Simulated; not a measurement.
# Angle-resolved view of the (100) face of fcc Ni (8-atom slab), part 2 of 2

Aim: the bands that angle-resolved photoemission would see on the (100) face of fcc Ni (8-atom slab), and the vacuum level.

From the literature, measured:
- Work function, clean Ni(100): 5.2 eV (UPS, spectrum width with He I; sputtered and annealed single crystal in ultra high vacuum). “Adsorption of Carbon Dioxide on Mono-Layer Thick Oxidized Samarium Films on Ni(100)”, 2021, pmc:8401028.

DFT, PBEsol, plane-wave PAW, default files, scalar-relativistic.

So far, work function, upper face (eV): step 3 (relaxation) 5.02.

## (4) Bands by layer

This is the main run. States are solved along the surface zone's path and weighed by where they lie along the normal, since photoemission sees the top layers.

Contents of input.yaml:

```yaml
crystal:
  lattice:
    - [2.491752373, 0.0, 0.0]
    - [-2.491752373, 2.491752373, 0.0]
    - [0.0, 0.0, 25.333545]
  atoms:
    - { symbol: Ni, position: [1.0, 1.0, 0.7332877697], spin: 1.0 }
    - { symbol: Ni, position: [1.0, 0.5, 0.6690294446], spin: 1.0 }
    - { symbol: Ni, position: [1.0, 1.0, 0.6015184451], spin: 1.0 }
    - { symbol: Ni, position: [1.0, 0.5, 0.534774742], spin: 1.0 }
    - { symbol: Ni, position: [1.0, 1.0, 0.465225258], spin: 1.0 }
    - { symbol: Ni, position: [1.0, 0.5, 0.3984815549], spin: 1.0 }
    - { symbol: Ni, position: [1.0, 1.0, 0.3309705554], spin: 1.0 }
    - { symbol: Ni, position: [1.0, 0.5, 0.2667122303], spin: 1.0 }
magnetization:
  spin_polarized: true
kpoints:
  mp_grid: { grid: [20, 20, 1] }
scf:
  occupations: { method: fermi_dirac, width: 0.05 }
  n_extra_bands: 8
hamiltonian:
  xc: pbesol
  pseudopotentials: { kind: paw }
output:
  forces: true
  write_potential: true
  volumetric_format: []
  efg: { contact_densities: true }
  dos:
    projected: true
    de: 0.05
    e_range: [-30, 12]
    method: { smearing: { sigma: 0.15, scheme: gaussian } }
  eigenstates:
    kpoints:
      - [0.5, 0.0, 0.0]
      - [0.45833333, 0.0, 0.0]
      - [0.41666667, 0.0, 0.0]
      - [0.375, 0.0, 0.0]
      - [0.33333333, 0.0, 0.0]
      - [0.29166667, 0.0, 0.0]
      # [... 29 more points ...]
      - [0.05555556, 0.05555556, 0.0]
      - [0.02777778, 0.02777778, 0.0]
    e_range: [-8.0, 4.0]
    unfold:
      supercell_matrix: [[1, 0, 0], [0, 1, 0], [0, 0, 1]]
      layers:
        axis: 3
        edges: [0.108818, 0.364726, 0.401986, 0.598014, 0.635273, 0.891181]
```

Started as:

```
$ dft run input.yaml --threads 4 --pin off --max-ram 12288MiB --backend cpu --events-out ev --progress --plain --runs-dir out
```

Numbers of over 12 decimals in the logs are rounded to 6 here.

Log:

```text
[...]
Crystal: 8 atoms, lattice volume = 157.292 Å³
Basis set: ecut = 420 eV, 3053 PW (Γ), exchange–correlation on 36×48×360 points (8 copies of the dense FFT grid, shifted against one another)
Bands: 80, of which v1, the nominal top of the filled ones, is band 72 counted from 1 (71 counted from 0)
Symmetry: 16 space group operations
[...]
k-points: 66 of 400
[...]
Starting moments: Σ|m| = 8 μB on 8 of 8 sites
[...]
SCF iter   1: F=—  HF=-46429.752038 eV  |F-HF|=—  |Δ(HF+E_count)|=         —  Δρ=2.94e-2 (↑2.31e-2 ↓2.94e-2)  dr2=8.44e0  dr2_m=2.24e-1  M=7.153 μB ∫|m|=7.446 μB  β_m=0.30  ethr=3.10e-3  ⟨swp⟩=6.8  Hψ=45951  notcnv=0
[...]
SCF iter  14: F=-46437.736926 eV  HF=-46437.736926 eV  |F-HF|=8.12e-9  |Δ(HF+E_count)|=   9.64e-8  Δρ=3.33e-6 (↑1.00e-6 ↓3.33e-6)  dr2=2.63e-8  dr2_m=5.02e-9  M=5.235 μB ∫|m|=5.917 μB  ethr=2.82e-11  ⟨swp⟩=10.8  Hψ=92017  notcnv=0
SCF 1 converged in 14 iterations: F = -46437.736926 eV  dr2 = 2.63e-8
[...]
SCF converged after 14 iterations
Magnetization: 5.2349 μB (74.6175 up, 69.3825 down)
Absolute magnetization: 5.9231 μB (∫|ρ↑−ρ↓|, with the PAW one-centre terms)
[...]
Per-site moments (μB) at R_I (Å): [(0.754520, 0.989522), (0.684055, 0.989522), (0.674745, 1.007328), (0.655462, 1.007328), (0.655462, 1.007328), (0.674745, 1.007328), (0.684055, 0.989522), (0.754520, 0.989522)]
Free energy (F): -46437.736926 eV
[...]
Internal energy: -46437.624548 eV  (E = F + TS)
E sigma→0 (E₀):  -46437.680737 eV
Entropy (-TS):   -0.112378 eV (-14.047 meV/atom)
Fermi energy:    7.774992 eV
[...]
--- Forces (eV/Å), atoms counted from 1 ---
  atom   1  Ni     0.00000000     0.00000000    -0.00448181
  atom   2  Ni    -0.00000000     0.00000000     0.00348819
  atom   3  Ni     0.00000000     0.00000000    -0.00386549
  atom   4  Ni    -0.00000000     0.00000000    -0.34874496
  atom   5  Ni     0.00000000     0.00000000     0.34874496
  atom   6  Ni     0.00000000     0.00000000     0.00386549
  atom   7  Ni     0.00000000     0.00000000    -0.00348819
  atom   8  Ni     0.00000000     0.00000000     0.00448181
  max |Σ_I F_I| component: 4.34e-18 eV/Å
--- PAW observables at the nuclei: V_zz in 10²¹ V/m², potentials from the cell's mean, atoms counted from 1 ---
  atom   1  Ni V_zz =    +0.087131   η = 0.0000   by run symmetry: allowed
            electrostatic potential = -3565.554722 V   contact ρ = 130129.305308 e/Å³   contact ρ_s (e/Å³): all electrons -1.267418, valence +0.931734
  atom   2  Ni V_zz =    -0.133911   η = 0.0000   by run symmetry: allowed
[...]
atom   3  Ni V_zz =    -0.063054   η = 0.0000   by run symmetry: allowed
[...]
atom   4  Ni V_zz =    -0.137787   η = 0.0000   by run symmetry: allowed
[...]
atom   5  Ni V_zz =    -0.137787   η = 0.0000   by run symmetry: allowed
[...]
atom   6  Ni V_zz =    -0.063054   η = 0.0000   by run symmetry: allowed
[...]
atom   7  Ni V_zz =    -0.133911   η = 0.0000   by run symmetry: allowed
[...]
atom   8  Ni V_zz =    +0.087131   η = 0.0000   by run symmetry: allowed
[...]
--- Band table (eV; the first three rows and the last of 132) ---
  k-point 0 ↑: bands = [... 68 lower, 6.8581, 6.8581, 6.9491, 7.0933, 7.1394, 7.1394, 7.1750, 7.2147, ... 4 higher]
  k-point 1 ↑: bands = [... 68 lower, 6.7980, 6.8899, 7.0013, 7.0320, 7.1075, 7.1564, 7.1629, 7.1634, ... 4 higher]
  k-point 2 ↑: bands = [... 68 lower, 6.7456, 6.7751, 6.8878, 6.9740, 7.0174, 7.1195, 7.1560, 7.2537, ... 4 higher]
  k-point 65 ↓: bands = [... 68 lower, 8.1256, 8.1256, 8.3789, 8.3789, 10.3651, 10.3651, 11.4873, 11.4873, ... 4 higher]
```

Run time: 82 s. Hardware: 4 threads of Arm Neoverse V1, shared host; peak memory 1.5 GiB.

This step gave:

| Item | Value |
| --- | --- |
| free energy | -46437.7369 eV |
| energy at zero smearing | -46437.6807 eV |
| smearing term TS | 0.1124 eV |
| Fermi energy | 7.775 eV |
| magnetization | 5.235 μB |
| absolute magnetization | 5.923 μB |
| site moments | 0.7545, 0.6841, 0.6747, 0.6555, 0.6555, 0.6747, 0.6841, 0.7545 μB |
| zero of energy | Fermi level |
| share of occupied states in no projected shell | 0.0218 of the occupied states in the window |
| DOS at the Fermi level | 13.64 states/eV/cell |
| work function, upper face | 5.017 eV |
| work function, lower face | 5.017 eV |

A(k,E), total, spin up over k along the path and E. Zero: Fermi level.

Values in eV⁻¹, 12 rows by 16 columns, each cell a mean:
```
 1.3  1.6  1.7  1.7  1.6  1.4  3.3  4.8  2.1  1.8  1.8  1.6  1.6  1.6  1.4  3.3
 8.7  4.7  4.1  5.1  5.8  4.9  5.8  4.6  5.0  4.8  4.7  4.3  5.1  5.8  4.9  5.8
12.8 12.9  9.7 13.0 13.5 10.8  9.3  8.8  9.9 12.0  9.3 10.2 12.8 13.5 10.8  9.3
 4.6  8.1 12.2 11.3 11.3 10.2  8.6  8.5  9.4  8.0  9.3 10.7 11.3 11.3 10.2  8.6
 3.5  5.0  8.5 10.3  9.9 13.2 14.8 13.4  7.4  5.8  7.7 10.2 10.5  9.9 13.2 14.8
 4.2  7.7  8.9  4.6  4.2  6.0  6.6  7.6  9.0  7.0  8.3  8.7  4.7  4.2  6.0  6.6
 8.8  9.9  7.0  4.2  3.7  4.8  3.2  3.3  7.7 10.1  7.6  6.2  4.2  3.7  4.8  3.2
 7.5  4.2  2.5  4.5  4.6  3.4  4.0  4.9  4.2  4.8  5.3  2.7  4.4  4.6  3.4  4.0
 1.7  1.8  1.6  1.9  2.2  1.6  3.5  3.3  2.3  1.5  1.6  1.8  1.8  2.2  1.6  3.5
 0.4  0.6  1.5  1.1  0.9  1.4  1.2  0.5  0.5  0.4  0.4  1.6  1.1  0.9  1.4  1.2
 0.2  0.2  1.3  1.1  1.1  1.5  0.3  0.2  0.2  0.2  0.2  1.2  1.1  1.1  1.5  0.3
 0.1  0.1  0.9  1.0  1.0  1.1  0.2  0.2  0.1  0.1  0.1  0.9  1.0  1.0  1.1  0.2
```
Columns: k along the path (Å⁻¹) from 0 to 7.12 (not evenly spaced); rows upwards: E (eV) from -7.7 to 0.772.

A(k,E), total, spin dn over k along the path and E. Zero: Fermi level.

Ten even steps from '0' (0.1 eV⁻¹) to '9' (15.5 eV⁻¹), each cell a mean:
```
432222222222333222112222222223
985334576556554544555445765565
688545777666555567656557776665
558877888864444468545678888544
234787777754334565666677777543
222367666777666532245776667876
122246767799997423333577678999
223444333456787643456543334578
223663222233445554345532222334
344652211222112455455422112221
556533212232111356543322122321
654322222222222334542222222222
332112211211222222331122112112
321101122111343111111112221113
001000011101222111001100111012
000100000001100000001000010011
000000000001000000000100000010
000000000001000000000000000000
000000000010000000000000000100
000000000000000000000000000000
000000000000000000000000000000
000000000000000000000000000000
```
Columns: k along the path (Å⁻¹) from 0 to 7.12 (not evenly spaced); rows upwards: E (eV) from -7.7 to 0.772.

A(k,E), top over k along the path and E. Zero: Fermi level.

Values in eV⁻¹, 12 rows by 16 columns, each cell a mean:
```
2.73 1.85 1.70 2.20 2.53 2.01 2.82 2.82 1.98 1.81 1.75 1.79 2.19 2.53 2.01 2.82
5.29 4.45 3.52 4.43 4.58 3.88 3.66 3.23 3.73 4.26 3.53 3.67 4.39 4.58 3.88 3.66
4.41 5.59 5.85 6.48 6.55 5.67 4.50 4.38 5.27 5.36 5.11 5.60 6.44 6.55 5.67 4.50
2.02 3.20 5.18 5.30 5.18 5.83 5.76 5.38 4.10 3.33 4.08 5.26 5.34 5.18 5.83 5.76
1.81 3.04 4.12 3.53 3.36 4.41 5.33 5.25 3.86 3.00 3.67 4.39 3.56 3.36 4.41 5.33
3.12 4.14 3.59 1.90 1.74 2.36 2.02 2.27 3.98 4.00 3.82 3.37 1.92 1.74 2.36 2.02
3.97 3.44 2.56 2.02 1.76 2.24 1.95 2.12 2.92 3.67 3.27 2.38 2.04 1.76 2.24 1.95
2.38 1.52 0.94 1.87 2.05 1.28 1.86 2.21 1.62 1.61 1.68 1.05 1.84 2.05 1.28 1.86
0.49 0.65 0.73 0.70 0.81 0.69 1.16 0.91 0.73 0.45 0.52 0.80 0.69 0.81 0.69 1.16
0.16 0.21 0.71 0.49 0.41 0.69 0.44 0.19 0.17 0.15 0.16 0.71 0.50 0.41 0.69 0.44
0.09 0.09 0.59 0.53 0.53 0.71 0.13 0.10 0.09 0.09 0.09 0.54 0.54 0.53 0.71 0.13
0.06 0.06 0.38 0.59 0.57 0.50 0.07 0.06 0.06 0.06 0.06 0.34 0.59 0.57 0.50 0.07
```
Columns: k along the path (Å⁻¹) from 0 to 7.12 (not evenly spaced); rows upwards: E (eV) from -7.7 to 0.772.

A(k,E), middle over k along the path and E. Zero: Fermi level.

Values in eV⁻¹, 12 rows by 16 columns, each cell a mean:
```
3.7 2.3 2.0 2.3 2.5 2.2 3.2 3.6 2.7 2.5 2.6 2.1 2.3 2.5 2.2 3.2
6.4 5.4 4.1 5.5 5.9 4.8 4.8 4.3 4.6 5.1 4.2 4.4 5.4 5.9 4.8 4.8
6.0 6.9 7.2 8.3 8.7 6.6 5.5 5.2 5.9 6.3 5.5 6.7 8.2 8.7 6.6 5.5
2.8 4.2 6.7 7.8 7.7 7.9 7.9 7.3 5.2 4.5 5.3 6.6 7.9 7.7 7.9 7.9
2.6 4.1 6.1 5.4 5.0 7.3 8.4 8.3 5.9 4.3 5.8 6.9 5.5 5.0 7.3 8.4
4.0 6.2 5.8 3.0 2.7 3.8 3.5 3.8 6.1 5.9 5.8 5.5 3.0 2.7 3.8 3.5
6.2 5.9 3.6 2.5 2.3 2.8 2.0 2.1 4.7 6.2 5.0 3.3 2.5 2.3 2.8 2.0
4.2 2.4 1.6 2.4 2.5 1.8 3.1 4.2 2.6 2.7 3.1 1.7 2.4 2.5 1.8 3.1
0.9 1.2 1.1 1.1 1.3 1.1 2.2 1.8 1.6 0.9 1.0 1.2 1.1 1.3 1.1 2.2
0.3 0.4 1.0 0.8 0.6 1.0 0.9 0.3 0.3 0.3 0.3 1.2 0.8 0.6 1.0 0.9
0.1 0.2 0.9 0.8 0.9 1.1 0.2 0.2 0.2 0.1 0.1 0.9 0.8 0.9 1.1 0.2
0.1 0.1 0.7 0.7 0.7 0.8 0.1 0.1 0.1 0.1 0.1 0.7 0.7 0.7 0.8 0.1
```
Columns: k along the path (Å⁻¹) from 0 to 7.12 (not evenly spaced); rows upwards: E (eV) from -7.7 to 0.772.

Peaks of A(k,E) at the labelled points: for each region the eleven nearest the zero at most, each over 6 % of that point's highest, and the highest may be left out; weight and spread sum the levels within three half widths or 0.3 eV, so near peaks share levels. Peaks of the spectral function, the first 40 of 113 rows:

```csv
point,weight on,E (eV),A (1/eV),weight near the peak,rms spread of levels (eV)
"(½,0)",total,-4.2,17.32,20,0.302
"(½,0)",total,-3.74,18.7,24,0.367
"(½,0)",total,-2.74,9.4,8,0.252
"(½,0)",total,-2.02,8.612,4,0.048
"(½,0)",total,-1.2,13.76,14,0.287
"(½,0)",total,-0.54,28.63,24,0.217
"(½,0)",total,0.22,18.16,18,0.284
"(½,0)",top,-4.18,3.932,4.515,0.3
"(½,0)",top,-3.74,4.578,6.067,0.37
"(½,0)",top,-3.28,3.843,4.782,0.324
"(½,0)",top,-2.74,2.279,2.277,0.248
"(½,0)",top,-2,2.173,1.009,0.048
"(½,0)",top,-1.2,3.499,3.499,0.273
"(½,0)",top,-0.54,6.689,6.341,0.242
"(½,0)",top,0.16,4.484,5.202,0.321
"(½,0)",middle,-4.22,6.481,8.681,0.362
"(½,0)",middle,-3.74,7.253,8.695,0.356
"(½,0)",middle,-2.72,3.479,2.546,0.238
"(½,0)",middle,-2.02,3.079,1.442,0.048
"(½,0)",middle,-1.22,4.717,3.066,0.207
"(½,0)",middle,-0.54,10.26,7.738,0.188
"(½,0)",middle,0.3,6.477,4.592,0.141
Γ,total,-6.64,3.687,2,0.007
Γ,total,-5.44,4.249,3,0.283
Γ,total,-4.42,8.582,9,0.287
Γ,total,-3.66,7.308,7,0.344
Γ,total,-2.46,15.16,12,0.246
Γ,total,-1.72,22.56,24,0.28
Γ,total,-1.3,25.87,32,0.336
Γ,total,-0.64,28,30,0.3
Γ,total,0.2,15.85,13,0.218
Γ,top,-6.64,0.896,0.483,0.007
Γ,top,-5.44,0.898,0.444,0.204
Γ,top,-4.7,2.29,2.161,0.199
Γ,top,-4.44,2.304,2.453,0.281
Γ,top,-3.66,1.8,1.731,0.343
Γ,top,-2.44,3.68,2.976,0.247
Γ,top,-1.7,5.275,6.106,0.294
Γ,top,-1.3,6.532,7.6,0.323
Γ,top,-0.66,7.429,7.417,0.286
```

* holds the states left over by the projection beside any projected weight of its own. The DOS by E, zero at the Fermi level; read off at these points; values in states/eV/cell:

```csv
E (eV),total,Ni 3d,Ni 4s,Ni 4p*
-10.00,0,0,0,0
-9.50,5.3e-4,0,5.3e-4,1.1e-6
-9.00,0.228,2.2e-4,0.227,7.2e-4
-8.50,0.503,0.00242,0.497,0.00333
-8.00,0.558,0.00701,0.546,0.00523
-7.50,0.857,0.0222,0.824,0.0105
-7.00,0.864,0.0433,0.808,0.0127
-6.50,1.09,0.0989,0.972,0.0191
-6.00,1.34,0.205,1.11,0.0265
-5.50,1.94,0.502,1.40,0.0412
-5.00,3.46,1.67,1.72,0.0651
-4.68,5.72,3.70,1.92,0.0976
-4.50,6.71,4.76,1.84,0.116
-4.00,11.1,9.43,1.39,0.244
-3.50,13.0,11.9,0.684,0.417
-3.00,12.9,12.1,0.323,0.479
-2.68,16.1,15.1,0.427,0.618
-2.50,17.5,16.4,0.498,0.594
-2.00,19.0,17.8,0.535,0.607
-1.50,20.0,19.1,0.452,0.393
-1.00,21.9,21.1,0.491,0.300
-0.68,26.3,25.5,0.504,0.283
-0.50,20.3,19.5,0.504,0.244
0.00,13.7,12.9,0.609,0.186
0.50,4.88,3.80,0.798,0.281
```

This run's widths, added to any smearing of the DOS itself: Gaussian 0.6 eV, Lorentzian 0.2 eV plus 0.05 an eV of depth. The intensity by binding energy, zero at the Fermi level; values in % of the maximum within 13 eV:

```csv
binding energy (eV),21.2 eV,60 eV,1486.7 eV,5950 eV
-1,2.99,2.95,3.03,3.40
0,37.4,37.3,37.7,40.8
1,99.7,99.7,99.6,99.6
2,84.3,81.6,85.0,88.5
3,62.6,58.7,63.9,70.1
4,41.3,38.1,44.5,72.6
5,13.1,11.7,16.9,55.3
6,3.52,3.09,6.26,35.4
7,1.58,1.36,3.56,24.8
8,0.881,0.753,2.19,16.3
9,0.527,0.464,1.11,7.38
10,0.339,0.314,0.475,1.91
```

Maxima picked by a test of local sharpness, so broad peaks and shoulders can be missing; peaks within 0.45 eV of a curve's cut are left out. Valence peaks, by row:

```csv
photon energy (eV),binding energy (eV),height (% of the maximum within 13 eV),main shell,its share (%)
21.2,0.95,100,Ni 3d,99.52
60,0.95,100,Ni 3d,99.88
1487,0.9,100,Ni 3d,98.41
5950,4,72.69,Ni 4s,50.57
5950,0.9,100,Ni 3d,84.72
```

The planar mean, electrostatic potential oscillates, so the rows of the table below give means over windows of 1.69 Å about each position, cut where the curve ends. Its maxima inside the range that stand out by 2 % of the span (Å: eV): 7.6: -4.33, 9.3: -3.24, 11.0: -3.43, 12.7: -2.30, 14.4: -3.43, 16.0: -3.24, 17.7: -4.33. Its minima: 6.8: -17.3, 8.4: -17.4, 10.1: -17.4, 11.8: -17.4, 13.5: -17.4, 15.2: -17.4, 16.9: -17.4, 18.6: -17.3.

From the Fermi level. The planar mean, electrostatic potential by z; means over each step:

z (Å), planar mean, electrostatic potential (eV) and a bar from the least value:
```
     0.84        5.0 ##############################
     2.54        5.0 ##############################
     4.23        4.9 ##############################
     5.92       -3.4 ###############
     7.61      -11.5 
     9.30      -10.7 ##
    10.99      -10.9 #
    12.68      -10.0 ###
    14.37      -10.9 #
    16.05      -10.7 ##
    17.75      -11.5 
    19.44       -3.2 ###############
    21.12        4.9 ##############################
    22.82        5.0 ##############################
    24.51        5.0 ##############################
```

Shapes are the site's partial DOS without matrix elements, which overweights lines from ligand s bands. Table of intensity, Ni L-alpha by emission energy less the core level's binding energy, zero at the Fermi level; read off at these points:

emission energy less the core level's binding energy (eV), intensity, Ni L-alpha (% of the unpolarised maximum) and a bar:
```
    -10.5        0.6 
    -10.0        0.7 
     -9.5        0.8 
     -9.0        0.9 
     -8.5        1.1 
     -8.0        1.3 
     -7.5        1.7 
     -7.0        2.3 #
     -6.5        3.3 #
     -6.0        4.9 #
     -5.5        8.3 ##
     -5.0       15.6 #####
     -4.5       28.5 ########
     -4.0       44.1 #############
     -3.5       56.4 #################
     -3.0       66.3 ####################
     -2.5       79.0 ########################
     -2.0       87.5 ##########################
     -1.5       94.1 ############################
     -1.0       99.7 ##############################
     -0.5       85.0 ##########################
      0.0       40.9 ############
      0.5       12.9 ####
      1.0        6.3 ##
```

Window up to 0.5 eV. Shell moments, by row:

```csv
element,shell,occupied states an atom,centre of occupied part (eV),rms width of occupied part (eV),centre up to the window's top (eV),rms width up to the window's top (eV)
Ni,4s,0.9418,-4.784,2.134,-4.492,2.388
Ni,4p*,0.2295,-2.518,1.324,-2.306,1.479
Ni,3d,8.833,-2.048,1.275,-1.885,1.362
```

Recipe: projected DOS times atomic cross section and asymmetry factor (unpolarised light, 60° from the beam), occupied states only, Fermi edge at 300 K, a Lorentzian width of 0.2 eV growing by 0.05 eV per eV of binding energy, and a resolution of 0.6 eV. Each atom is damped by exp[−depth/(λ cos θ)], θ = 30° from the normal, λ from the universal curve. Curves are cut 10 eV under the photon energy, above any shell that the free atom's threshold puts out of reach, or at the lower edge of the window: 11 eV at 21.2 eV, 11 eV at 60 eV, 11 eV at 1486.7 eV and 11 eV at 5950 eV. A star in tables and legends marks shells that hold the states left over by the projection (2.2 % of the filled ones), a stand-in for orbitals that the files don't project on. Matrix elements of the solid and inelastic losses aren't modelled, nor non-dipole terms, which matter above 3 keV.

How the area divides among the shells (%):

```csv
shell,21.2 eV,60 eV,1486.7 eV,5950 eV
Ni 4s,0.7,0.4,5.7,41.9
Ni 3d,98.8,99.5,94.0,57.2
```

Cross sections used, in Mb an electron:

```csv
shell,21.2 eV,60 eV,1486.7 eV,5950 eV
Ni 4s,0.034,0.043,3.6e-4,1.9e-5
Ni 3d,0.56,1.1,6.8e-4,3.0e-6
```

Regions along c: top from 16.1 to 22.6 Å, middle from 10.2 to 15.1 Å.

The largest force component on a free atom is 0.004 eV/Å, so the atoms are at rest for these settings too. At the Fermi level the DOS is 13.64 states/eV a cell, and on the broadened curves Ni 3d holds 94 % of the total there.

## (5) Outcome

```yaml
work_function: 5.02 eV
ni_3d_centre_of_the_filled_part_above_minus_10_ev_from_the_plotted_curve_middle: -2.11 eV
ni_3d_centre_of_the_filled_part_above_minus_10_ev_from_the_plotted_curve_layer_1: -1.72 eV
ni_3d_centre_of_the_filled_part_above_minus_10_ev_from_the_plotted_curve_layer_3: -2.17 eV
```

**Reading.** The Fermi level of the (100) face of fcc Ni (8-atom slab) lies 5.02 eV below the vacuum. Only the strongest levels a point were stored, too few to count surface states. At 21.2 eV the valence spectrum has its highest listed peak within 10.6 eV at 0.9 eV (Ni 3d). At 1486.7 eV the valence spectrum has its highest listed peak within 10.6 eV at 0.9 eV (Ni 3d). The shell named is the one with most of the intensity, cross sections included, not always the one with most states there. In the main run, from 1486.7 eV towards hard X-rays the Ni 4s share grows by 36 points, as its cross section falls more slowly with photon energy than those of the shells it gains on. Against experiment, the work function is 5.02 eV here and 5.20 eV measured (“Adsorption of Carbon Dioxide on Mono-Layer Thick Oxidized Samarium Films on Ni(100)”, 2021, pmc:8401028), 0.18 eV lower in the calculation. The state is magnetic, reached from one typed start. Small or evenly spaced maxima in the DOS and spectra can be ripples of the k-mesh or the slab's few quantum-well levels. The slab's own atoms span 11.8 Å, so bulk bands appear as a few quantum-well levels, and states of the two faces can mix.

[Logs are printed without paths, hosts, clocks, repeated set-up lines and the standing remarks that a program may print on its own settings, such as how far it seeks lower states.]

[Hosts, paths, dates, database ids (printed as entryN), source tags and the programs' standing remarks are cut or masked in the printed files.]

[Maps of the electrostatic potential energy from the program leave out the sawtooth potential of an applied field or a dipole correction, so their vacuum need not be flat; work functions include it.]
